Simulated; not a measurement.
# Bands, cutoff and cost in G0W0 for TlBr (Pm-3m)

How do accuracy and time trade against each other in G0W0 on TlBr (Pm-3m)?

Method: G0W0 on PBE, plane waves, PAW; PAW set soft_1.

### 1. The structure

Symmetry: Pm-3m, No. 221, cubic system. Conventional cell: a = 3.980 Å, b = 3.980 Å, c = 3.980 Å, α = 90.00°, β = 90.00°, γ = 90.00°. Tl has 8 Br at 3.45 Å nearest. Br has 8 Tl at 3.45 Å nearest. Farther neighbours and most contacts between anions are not listed.

The cell and positions come from the Crystallography Open Database and are kept as given unless a step says otherwise. Spin-orbit coupling is left out unless a step names it.

### 2. 66 empty bands, screening to 60 eV

Now the one-shot GW correction: screening in the RPA, then the self-energy of the levels asked for. This step takes PAW set soft_1 files.

Contents of input.yaml:

```yaml
crystal:
  lattice:
    - [3.98, 0.0, 0.0]
    - [0.0, 3.98, 0.0]
    - [0.0, 0.0, 3.98]
  atoms:
    - { symbol: Tl, position: [0.0, 0.0, 0.0] }
    - { symbol: Br, position: [0.5, 0.5, 0.5] }
kpoints:
  mp_grid: { grid: [4, 4, 4] }
hamiltonian:
  xc: pbe
  pseudopotentials: { kind: paw, paw: { folder: soft_1 } }
scf:
  occupations: { method: fixed }
gw:
  n_empty_bands: 66
  ecut_chi: 60
  qp_bands: [v2, c2]
  qp_kpoints: band_edges
  screening: { model: contour_deformation }
```

On the command line:

```bash
$ dft run input.yaml --threads 24 --pin off --max-ram 82944MiB --backend cuda --events-out ev --progress --plain --runs-dir out --devices 1 --max-vram 78GiB
```

Numbers of over 12 decimals in the logs are rounded to 6 here.

Log:

```text
GPUs: using 1 of 1 available (devices: 1).
Engine: dft, aarch64-unknown-linux-gnu
Pseudopotentials: kind: paw
Pseudopotential: Tl, paw, valence charge 13, recommended cutoff 420 eV (normal), soft_1/Tl.paw
Pseudopotential: Br, paw, valence charge 7, recommended cutoff 420 eV (normal), soft_1/Br.paw
Functional definition: PBE
  parameter kappa = 0.804
  parameter beta = 0.066725
  exchange = pbe_x(kappa = kappa, mu = beta*pi^2/3)
  correlation = pbe_c(beta = beta)
device memory: the entry about to start is reckoned to put 0.5 GiB on a device that reports 176.8 GiB free (of which the cap on the GPU budget leaves the run 78.0 GiB)
GPU FFT provider: cuFFT
GPU libraries: cuBLAS 13.8.1, cuFFT 12.4.0, cuSOLVER 12.3.2
GPU matrix products: emulated (plane waves: as basis.precision tells), large ones in fixed point in workspaces of 1.00 GiB
Crystal: 2 atoms, lattice volume = 63.045 Å³
Basis set: ecut = 420 eV, 1237 PW (Γ)
Bands: 14, of which v1, the nominal top of the filled ones, is band 10 counted from 1 (9 counted from 0)
Symmetry: 48 space group operations
Space group: Pm-3m (ITA 221), of the structure as read, at distance tolerance 4.0e-5 Å
k-points: 10 of 64
Non-local potential: Tl, projectors of the file, l = 0: 2, l = 1: 2, l = 2: 2, l = 3: 1
Non-local potential: Br, projectors of the file, l = 0: 2, l = 1: 2, l = 2: 2
PAW form: soft (Blöchl's): semilocal exchange-correlation on the pseudo side does not see the compensation charge
PAW one-centre angular grid: Tl, 590 points (default); XC on 64 Gauss nodes
PAW one-centre angular grid: Br, 110 points (default); XC on 64 Gauss nodes
Initial density: superposition of atomic densities (chi_scale 0.1, normalization cell, long waves kept (reshape's long-wave potential 0.00 eV rms))
Initial wavefunctions: pseudopotential atomic-orbital guess
GPU buffer pool allocated for 19683 grid points (all kernels)
GPU transforms: local potential and band sums: pruned to the plane-wave sphere, on 27×27×27
Functional: x = pbe(κ = 0.804, μ = 0.219515), c = pbe(β = 0.066725)
SCF iter   1: F=—  HF=-14231.555894 eV  |F-HF|=—  |Δ(HF+E_count)|=         —  Δρ=2.98e-2  dr2=1.04e0  ethr=3.10e-3  ⟨swp⟩=4.0  Hψ=651  notcnv=0  defer=10
preconditioner: auto → Resta (q_TF=auto, 2.253 Å⁻¹)  ε∞=3.4  [insulator: Δε(μ)=1.374 eV  Ē_g=13.554 eV  n_scr=18 (ndim 8)  ℏωp=20.9 eV  f_vac=0.000  ε∞_Penn≈3.4]
SCF iter   2: F=—  HF=-14231.200720 eV  |F-HF|=—  |Δ(HF+E_count)|=   3.55e-1  Δρ=9.32e-3  dr2=9.52e-2  ethr=3.10e-3  ⟨swp⟩=3.0  Hψ=329  notcnv=0  defer=17
SCF iter   3: F=—  HF=-14231.168763 eV  |F-HF|=—  |Δ(HF+E_count)|=   3.20e-2  Δρ=3.39e-3  dr2=7.16e-3  ethr=4.76e-4  ⟨swp⟩=2.9  Hψ=314  notcnv=0  defer=18
SCF iter   4: F=—  HF=-14231.167881 eV  |F-HF|=—  |Δ(HF+E_count)|=   8.82e-4  Δρ=4.27e-4  dr2=1.41e-4  ethr=3.58e-5  ⟨swp⟩=2.9  Hψ=253  notcnv=0  defer=17
SCF iter   5: F=—  HF=-14231.168003 eV  |F-HF|=—  |Δ(HF+E_count)|=   1.22e-4  Δρ=1.12e-4  dr2=5.16e-6  ethr=7.03e-7  ⟨swp⟩=2.0  Hψ=263  notcnv=0  defer=17
SCF iter   6: F=—  HF=-14231.168011 eV  |F-HF|=—  |Δ(HF+E_count)|=   8.32e-6  Δρ=2.13e-5  dr2=2.71e-7  ethr=2.58e-8  ⟨swp⟩=2.0  Hψ=229  notcnv=0  defer=2
SCF iter   7: F=-14231.168012 eV  HF=-14231.168012 eV  |F-HF|=8.70e-9  |Δ(HF+E_count)|=   5.17e-7  Δρ=3.69e-6  dr2=6.89e-9  ethr=5.00e-10  ⟨swp⟩=5.8  Hψ=643  notcnv=0
SCF 1 converged in 7 iterations: F = -14231.168012 eV  dr2 = 6.89e-9
  greatest PAW one-centre occupation: 0.967 electrons in one spin orbital (limit 2), on the Tl atom at site 0 (counted from 0), in its partial waves of l = 2
device memory: the entry about to start is reckoned to put 0.5 GiB on a device that reports 176.5 GiB free (of which the cap on the GPU budget leaves the run 78.0 GiB)
NSCF: frozen V_eff on 10 k-points, pencils in batches of 32, up to order 56
the band table was solved once the SCF had ended and its energy, with any forces and stress, was formed, with the checks that follow a solve (871 applications of the Hamiltonian). They found nothing against the state; the energy, forces and stress were not computed again (output.eigenvalues in the input reference)
device memory: the entry about to start is reckoned to put 4.8 GiB on a device that reports 176.5 GiB free (of which the cap on the GPU budget leaves the run 78.0 GiB)
NSCF: frozen V_eff on 10 k-points
G₀W₀ screening: q 1/10
[... further progress lines ...]
SCF converged after 7 iterations
Free energy (F): -14231.168012 eV
Harris-Foulkes:  -14231.168012 eV  (|F-HF|=8.70e-9)
Internal energy: -14231.168012 eV  (E = F + TS)
E sigma→0 (E₀):  -14231.168012 eV
Fermi energy:    5.256802 eV
--- Per-component energies (eV) ---
  E_band       = -39.532044
  E_kinetic    = 396.679607
  E_local      = -1134.856847  (includes V_loc(G=0)·N_el)
  E_nonlocal   = 367.485200
  E_hartree    = 403.369326
  E_xc         = -383.876266
  E_vxc        = -232.956517  (∫ρ·V_xc dr)
  E_paw        = -12497.018359  (= ΣΔE_a)
  E_vpaw       = -242.623873  (= ΣTr[D̂ρ^β])
  E_aug_tail   = -0.000044  (compensation charges beyond the density's cutoff)
  E_ewald      = -1382.950630
  E_smearing   = -0.000000  (= −TS)
  E_closure    = 0.000000  (closes the sum)
  Σ components = -14231.168012   (vs F -14231.168012, Δ=0.00e0)
--- Band table (eV; the first three rows and the last of 10) ---
  k-point 0: bands = [... 6 lower, 0.5985, 3.9569, 3.9569, 3.9569, 12.2652, 12.2652, 12.4815, 12.4815]
  k-point 1: bands = [... 6 lower, 0.1454, 4.1931, 4.1931, 4.3374, 9.3343, 11.7400, 11.7400, 12.6412]
  k-point 2: bands = [... 6 lower, -0.2869, 4.4580, 4.4580, 5.2568, 7.1120, 11.0190, 11.0190, 13.2640]
  k-point 9: bands = [... 6 lower, 2.4911, 3.3394, 3.3394, 3.3394, 7.3945, 7.3945, 7.3945, 18.0671]
--- G₀W₀: contour deformation, 6 samples at zero and on the imaginary axis and 1 off it, 64 q-points, 66 empty bands' worth ---
  eigenvalues of the whole cell's RPA ε∞ on this k-mesh (on a slab, of 1 + 4πα/V) = 6.5905, 6.5905, 6.5905; static W/v taken at q = 0 is 0.151734
  bands read: the sum over 76 bands ends inside a degenerate multiplet in 4 slots, whose members it reads at an even weight; the widest, k=9: bands 75 to 77 (counted from 1) at 2/3 each
  gw.qp_kpoints: band_edges: 4 of 10 stored k-points solved, in 1 pass; an edge of the gap read off the rows below is read off those points alone
    valence top: of the k-points left out ik 6 came nearest to being solved in a further pass, in band 10 (counted from 1, as in the quasiparticle table): it holds the edge there only if its correction is more favourable than any solved in that band by at least 0.575 eV; those differ by 0.225 eV
    conduction bottom: of the k-points left out ik 4 came nearest to being solved in a further pass, in band 11 (counted from 1, as in the quasiparticle table): it holds the edge there only if its correction is more favourable than any solved in that band by at least 1.529 eV; those differ by 0.302 eV
    ik  band        ε_KS         Σx   Σc(E_QP)       V_xc       Z   E_QP_lin       E_QP  E_QP is
     2     9      4.4580   -19.7109     3.0525   -16.1094  0.7382     3.9008     3.9090  root
     2    10      5.2568   -18.9958     1.8858   -16.6677  0.7654     4.8105     4.8146  root
     2    11      7.1120    -6.8242    -3.0792   -10.2417  0.8032     7.4522     7.4503  root
     2    12     11.0190    -6.5955    -3.8238   -11.0529  0.7747    11.6638    11.6525  root
     3     9      4.3413   -19.3973     3.0678   -15.7702  0.7363     3.7733     3.7821  root
     3    10      4.8888   -19.1583     2.3142   -16.3492  0.7555     4.3882     4.3939  root
     3    11      8.8762    -6.9018    -3.4356   -10.7996  0.7945     9.3427     9.3384  root
     3    12     10.6990    -8.4421    -3.7674   -12.8337  0.7622    11.3360    11.3231  root
     5     9      2.3279   -17.0061     3.4583   -12.8757  0.6980     1.6345     1.6559  root
     5    10      4.5420   -19.5856     3.0416   -16.0117  0.7378     4.0021     4.0098  root
     5    11     10.1259    -8.6348    -3.6267   -12.8899  0.7644    10.7647    10.7543  root
     5    12     10.1259    -8.6348    -3.6267   -12.8899  0.7644    10.7647    10.7543  root
     9     9      3.3394   -19.0122     3.3247   -15.0207  0.7208     2.6570     2.6726  root
     9    10      3.3394   -19.0122     3.3247   -15.0207  0.7208     2.6570     2.6726  root
     9    11      7.3945    -6.0888    -3.1316    -9.5470  0.8020     7.7231     7.7212  root
     9    12      7.3945    -6.0888    -3.1316    -9.5470  0.8020     7.7231     7.7212  root
```

It took 2.8 s on 1 × NVIDIA GB200 (shared by 2 runs) with 24 threads of Arm Neoverse V2, shared host; peak memory 1.1 GiB.

This step gave:

- bands summed: 76
- RPA ε∞ on this mesh (eigenvalues): 6.590, 6.590, 6.590
- plane waves in the screening matrix: 81
- q-points in the mesh: 64
- G0W0 gap on the mesh: 2.636 eV
- k of the valence top: 0, 0, -0.5
- k of the conduction bottom: 0, 0, -0.5
- starting gap on the mesh: 1.855 eV
- Z at the valence top: 0.7654
- Z at the conduction bottom: 0.8032
- least direct G0W0 gap on the computed points: 2.636 eV

The gap on the mesh goes from 1.86 eV to 2.64 eV, a correction of +0.78 eV. Between the two edge states, bare exchange in place of the xc potential would open the gap by 5.75 eV, and correlation takes back 4.96 eV.

### 3. 188 empty bands, screening to 120 eV

Another rung: the empty bands reach about as high as the screening cutoff, so the two stay in balance.

input.yaml: that of step 2 with these lines changed.

```diff
@@ -16,4 +16,4 @@
 gw:
-  n_empty_bands: 66
-  ecut_chi: 60
+  n_empty_bands: 188
+  ecut_chi: 120
   qp_bands: [v2, c2]
```

Log:

```text
GPUs: using 1 of 1 available (devices: 1).
[...]
GPU FFT provider: cuFFT
GPU libraries: cuBLAS 13.8.1, cuFFT 12.4.0, cuSOLVER 12.3.2
[...]
Crystal: 2 atoms, lattice volume = 63.045 Å³
Basis set: ecut = 420 eV, 1237 PW (Γ)
Bands: 14, of which v1, the nominal top of the filled ones, is band 10 counted from 1 (9 counted from 0)
Symmetry: 48 space group operations
[...]
k-points: 10 of 64
[...]
GPU buffer pool allocated for 19683 grid points (all kernels)
[...]
SCF iter   1: F=—  HF=-14231.555894 eV  |F-HF|=—  |Δ(HF+E_count)|=         —  Δρ=2.98e-2  dr2=1.04e0  ethr=3.10e-3  ⟨swp⟩=4.0  Hψ=651  notcnv=0  defer=10
[...]
SCF iter   7: F=-14231.168012 eV  HF=-14231.168012 eV  |F-HF|=8.70e-9  |Δ(HF+E_count)|=   5.17e-7  Δρ=3.69e-6  dr2=6.89e-9  ethr=5.00e-10  ⟨swp⟩=5.8  Hψ=643  notcnv=0
SCF 1 converged in 7 iterations: F = -14231.168012 eV  dr2 = 6.89e-9
[...]
NSCF: frozen V_eff on 10 k-points, pencils in batches of 32, up to order 56
[...]
NSCF: frozen V_eff on 10 k-points
G₀W₀ screening: q 1/10
[... further progress lines ...]
SCF converged after 7 iterations
Free energy (F): -14231.168012 eV
[...]
Internal energy: -14231.168012 eV  (E = F + TS)
E sigma→0 (E₀):  -14231.168012 eV
Fermi energy:    5.256802 eV
[...]
--- Band table (eV; the first three rows and the last of 10) ---
  k-point 0: bands = [... 6 lower, 0.5985, 3.9569, 3.9569, 3.9569, 12.2652, 12.2652, 12.4815, 12.4815]
  k-point 1: bands = [... 6 lower, 0.1454, 4.1931, 4.1931, 4.3374, 9.3343, 11.7400, 11.7400, 12.6412]
  k-point 2: bands = [... 6 lower, -0.2869, 4.4580, 4.4580, 5.2568, 7.1120, 11.0190, 11.0190, 13.2640]
  k-point 9: bands = [... 6 lower, 2.4911, 3.3394, 3.3394, 3.3394, 7.3945, 7.3945, 7.3945, 18.0671]
[...]
2     9      4.4580   -19.7109     2.7400   -16.1094  0.7332     3.5743     3.5964  root
     2    10      5.2568   -18.9958     1.5173   -16.6677  0.7608     4.4307     4.4460  root
     2    11      7.1120    -6.8242    -3.2608   -10.2417  0.8021     7.2691     7.2687  root
     2    12     11.0190    -6.5955    -4.0628   -11.0529  0.7737    11.4174    11.4135  root
     3     9      4.3413   -19.3973     2.7642   -15.7702  0.7314     3.4556     3.4784  root
     3    10      4.8888   -19.1583     1.9709   -16.3492  0.7508     4.0325     4.0506  root
     3    11      8.8762    -6.9018    -3.6445   -10.7996  0.7934     9.1307     9.1296  root
     3    12     10.6990    -8.4421    -4.0436   -12.8337  0.7608    11.0510    11.0470  root
[...]
9     9      3.3394   -19.0122     3.0674   -15.0207  0.7163     2.3833     2.4153  root
     9    10      3.3394   -19.0122     3.0674   -15.0207  0.7163     2.3833     2.4153  root
     9    11      7.3945    -6.0888    -3.3143    -9.5470  0.8012     7.5389     7.5385  root
     9    12      7.3945    -6.0888    -3.3143    -9.5470  0.8012     7.5389     7.5385  root
```

Wall time 3.7 s (1 × NVIDIA GB200 (shared by 2 runs) with 24 threads); peak memory 1.2 GiB; 6.3 s of CPU time.

Numbers from this step:

```
bands summed                                 : 198
RPA ε∞ on this mesh (eigenvalues)            : 6.580, 6.580, 6.580
plane waves in the screening matrix          : 179
q-points in the mesh                         : 64
G0W0 gap on the mesh                         : 2.823 eV
k of the valence top                         : 0, 0, -0.5
k of the conduction bottom                   : 0, 0, -0.5
starting gap on the mesh                     : 1.855 eV
Z at the valence top                         : 0.7608
Z at the conduction bottom                   : 0.8021
least direct G0W0 gap on the computed points : 2.823 eV
```

Against the run with 4×4×4 mesh, 66 empty bands, screening to 60 eV, PAW set soft_1 files, the gap moves by +0.19 eV.

### 4. 404 empty bands, screening to 200 eV

input.yaml: that of step 3 with these lines changed.

```diff
@@ -16,4 +16,4 @@
 gw:
-  n_empty_bands: 188
-  ecut_chi: 120
+  n_empty_bands: 404
+  ecut_chi: 200.0
   qp_bands: [v2, c2]
```

Log:

```text
GPUs: using 1 of 1 available (devices: 1).
[...]
GPU FFT provider: cuFFT
GPU libraries: cuBLAS 13.8.1, cuFFT 12.4.0, cuSOLVER 12.3.2
[...]
Crystal: 2 atoms, lattice volume = 63.045 Å³
Basis set: ecut = 420 eV, 1237 PW (Γ)
Bands: 14, of which v1, the nominal top of the filled ones, is band 10 counted from 1 (9 counted from 0)
Symmetry: 48 space group operations
[...]
k-points: 10 of 64
[...]
3    12     10.6990    -8.4421    -4.1681   -12.8337  0.7589    10.9240    10.9225  root
[...]
9     9      3.3394   -19.0122     2.9324   -15.0207  0.7157     2.2357     2.2802  root
     9    10      3.3394   -19.0122     2.9324   -15.0207  0.7157     2.2357     2.2802  root
     9    11      7.3945    -6.0888    -3.3796    -9.5470  0.8012     7.4734     7.4732  root
     9    12      7.3945    -6.0888    -3.3796    -9.5470  0.8012     7.4734     7.4732  root
[key lines of the parts left out:]
SCF converged after 7 iterations
Free energy (F): -14231.168012 eV
Fermi energy:    5.256802 eV
```

It took 4.3 s on 1 × NVIDIA GB200 (shared by 2 runs) with 24 threads; peak memory 1.5 GiB; 9.8 s of CPU time.

This step gave:

- bands summed: 414
- RPA ε∞ on this mesh (eigenvalues): 6.578, 6.578, 6.578
- plane waves in the screening matrix: 437
- G0W0 gap on the mesh: 2.981 eV
- k of the valence top: 0, 0, -0.5
- k of the conduction bottom: 0, 0, -0.5
- starting gap on the mesh: 1.855 eV
- least direct G0W0 gap on the computed points: 2.981 eV

Against the run with 4×4×4 mesh, 188 empty bands, screening to 120 eV, PAW set soft_1 files, the gap moves by +0.16 eV.

(Part 1 of 2 ends here.)

[Paths, hosts, dates, memory and timing lines, banners, echoed tables and standing remarks are left out of the program output.]

[Logs are printed without paths, hosts, clocks, repeated set-up lines and the standing remarks that a program may print on its own settings, such as how far it seeks lower states.]

[Runs of the session that timed out or met a known fault of the program may be left out.]

[Cells called generated may have been cut or substituted from an entry of the Crystallography Open Database or the Materials Project.]

[Hosts, paths, dates, database ids (printed as entryN), source tags and the programs' standing remarks are cut or masked in the printed files.]
